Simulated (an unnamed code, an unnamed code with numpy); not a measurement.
# Carriers in TiO2, part 5 of 5

How do electrons and holes move in TiO2? Find the band edges, their curvature and the transport coefficients against doping.

unnamed code; DFT PBEsol, scalar-relativistic, plane waves, PAW; PAW set soft_1.

So far, gap on the ground-state mesh (eV): step 2 (a first look on a coarse mesh) 1.81; step 3 (rough relaxation) 1.88; step 4 (relaxing the structure) 1.87; step 5 (tighter thresholds) 1.87; step 7 (curvature at the band edges) 1.87.

**8. Boltzmann transport at constant relaxation time (continued)**

Mean of the diagonal. Seebeck coefficient against p-type doping:

```
p-type doping (cm^-3)  300 K (μV/K)  600 K (μV/K)  900 K (μV/K)
               1.0e17           807           886           927
               1.0e18           608           688           738
               3.0e18           514           593           643
               1.0e19           410           489           539
               3.0e19           316           395           445
               1.0e20           216           293           342
               3.0e20           132           202           250
               1.0e21          62.2           114           158
```

The density of states has structure finer than the step of the table below, so its rows give means over 0.2 eV, whole bins alone (the curve runs from -1.5 to 3.36 eV). Peaks (eV: height): -0.88: 11.8, 2.28: 10.5, 2.62: 18.4, 3.08: 18.9, 3.28: 28.4.

The density of states by energy, zero at the valence-band maximum; means over each step:

energy (eV), density of states (states/eV/cell) and a bar:
```
     -1.4        9.5 ################
     -1.2        9.4 ################
     -1.0       10.2 #################
     -0.8        9.0 ###############
     -0.6        4.0 #######
     -0.4        2.1 ####
     -0.2        1.2 ##
      0.0        0.3 #
      0.2        0.0 
      0.4        0.0 
      0.6        0.0 
      0.8        0.0 
      1.0        0.0 
      1.2        0.0 
      1.4        0.0 
      1.6        0.0 
      1.8        0.0 
      2.0        4.2 #######
      2.2        8.5 ##############
      2.4        8.7 ###############
      2.6       14.4 ########################
      2.8       13.1 ######################
      3.0       13.4 #######################
      3.2       17.7 ##############################
```

Settings: bands on 8×8×8 points, 587 star functions (5 a point), sums on 48×50×50; no shift of the gap.

The thermal density-of-states mass of electrons, 2.9 mₑ, differs from 0.88 mₑ from the curvature and the valley count: further valleys within a few kT add their states.

**9. Summary of results**

```json
{"gap": "1.872 eV, direct", "valence-band maximum": "Γ", "conduction-band minimum": "Γ", "electron masses (mₑ)": "0.538, 1.12, 1.12", "hole masses (mₑ)": "2.74, 2.74, 4.52", "Seebeck coefficient at 300 K, n-type 1e19 cm⁻³ (x, y, z)": "-478, -508, -508 µV/K", "Seebeck coefficient at 300 K, p-type 1e19 cm⁻³ (x, y, z)": "409, 411, 411 µV/K"}
```

What this shows: TiO2 has a direct gap of 1.87 eV at this level, from Γ to Γ, with conductivity masses of 0.82 mₑ (from the curvature) for electrons and 3.1 mₑ for holes. The conduction valley is anisotropic: its heaviest mass is 2.1 times its lightest. A second conduction valley lies only 0.035 eV higher, within a few kT at 300 K, so it holds a share of the electrons that grows with its mass, and the mass of the lowest valley alone does not describe them. At 1e20 cm⁻³ and 300 K the power factor over τ is larger for electrons, by a factor of 4.7; equal relaxation times are assumed, which favours heavy bands. Between 1e17 and 1e18 cm⁻³ the Seebeck coefficient of holes falls by 198 µV/K, the (k/e) ln 10 = 198 µV/K a decade of a non-degenerate gas. Semilocal functionals usually give gaps that are too small, and light masses that are too light along with them. The PAW files were made for PBE, whichever functional acts on the valence electrons.

Wall times in the study that this comes from, which may hold more runs than are used here (unnamed code, PBEsol, TiO2, 12 atoms, cutoff 600 eV), all on 8 threads of Arm Neoverse V1, shared host:

| run | k-mesh | dense mesh | runs | wall time |
| --- | --- | --- | --- | --- |
| SCF | 4×4×4 | – | 1 | 2.2 s |
| cell relaxation | 4×4×4 | – | 1 | 9.2 s |
| cell relaxation | 6×6×6 | – | 2 | 28 to 29 s each |
| SCF, dense-mesh levels and bands, from a saved state | 6×6×6 | 8×8×8 | 1 | 15 s |
| SCF and states at listed k-points, from a saved state | 6×6×6 | – | 1 | 21 s |

Each time is that of one step. Some steps read the files of earlier runs, which need not all be listed here.

[Launcher and loader lines and one remark on files are left out of these logs.]

[Logs are printed without paths, hosts, clocks, repeated set-up lines and the standing remarks that a program may print on its own settings, such as how far it seeks lower states.]

[Hosts, paths, dates, database ids (printed as entryN), source tags and the programs' standing remarks are cut or masked in the printed files.]
